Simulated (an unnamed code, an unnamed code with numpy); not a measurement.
Entries from a set of simulations; values are calculated unless marked as measured.

```xyz
6
Lattice="4.851 0.000 0.000 0.000 4.851 0.000 0.000 0.000 3.240" Properties=species:S:1:pos:R:3 pbc="T T T" subject="ZrO2: band edges, effective masses and transport" method="DFT PBEsol, scalar-relativistic, plane waves, PAW; PAW set soft_1" program="unnamed code and the unnamed code with numpy post-processing" settings_of_one_run="cutoff 600 eV, 4×4×6 k-mesh, fixed occupations, PAW set soft 1" cost="5 runs, 38 s in all on 4 threads of Arm Neoverse V1, shared host (the runs of this entry)" notes="At 300 K and 1e18 cm⁻³ the electrons give a Lorenz number of 2.41e-8 V²/K², against 1.86e-8 for one parabolic band: non-parabolic or further bands raise it, and so does an edge that the interpolation resolves poorly, so the value is rough. Semilocal functionals usually give gaps that are too small, and light masses that are too light along with them. Spin–orbit coupling is left out, which can shift and split bands of the heavier elements." gap="3.593 eV, indirect" valence_band_maximum="Γ" conduction_band_minimum="R" electron_valleys="2" hole_masses_m="1.85, 1.85, 2.21" seebeck_coefficient_at_300_k_n_type_1e19_cm_minus3_x_y_z="-468, -468, -472 µV/K" seebeck_coefficient_at_300_k_p_type_1e19_cm_minus3_x_y_z="379, 379, 384 µV/K"
Zr    0.000    0.000    0.000
Zr    2.426    2.426    1.620
O     3.368    1.483    0.000
O     0.943    0.943    1.620
O     3.909    3.909    1.620
O     1.483    3.368    0.000
```

[Launcher and loader lines and one remark on files are left out of these logs.]

[Logs are printed without paths, hosts, clocks, repeated set-up lines and the standing remarks that a program may print on its own settings, such as how far it seeks lower states.]

[Hosts, paths, dates, database ids (printed as entryN), source tags and the programs' standing remarks are cut or masked in the printed files.]
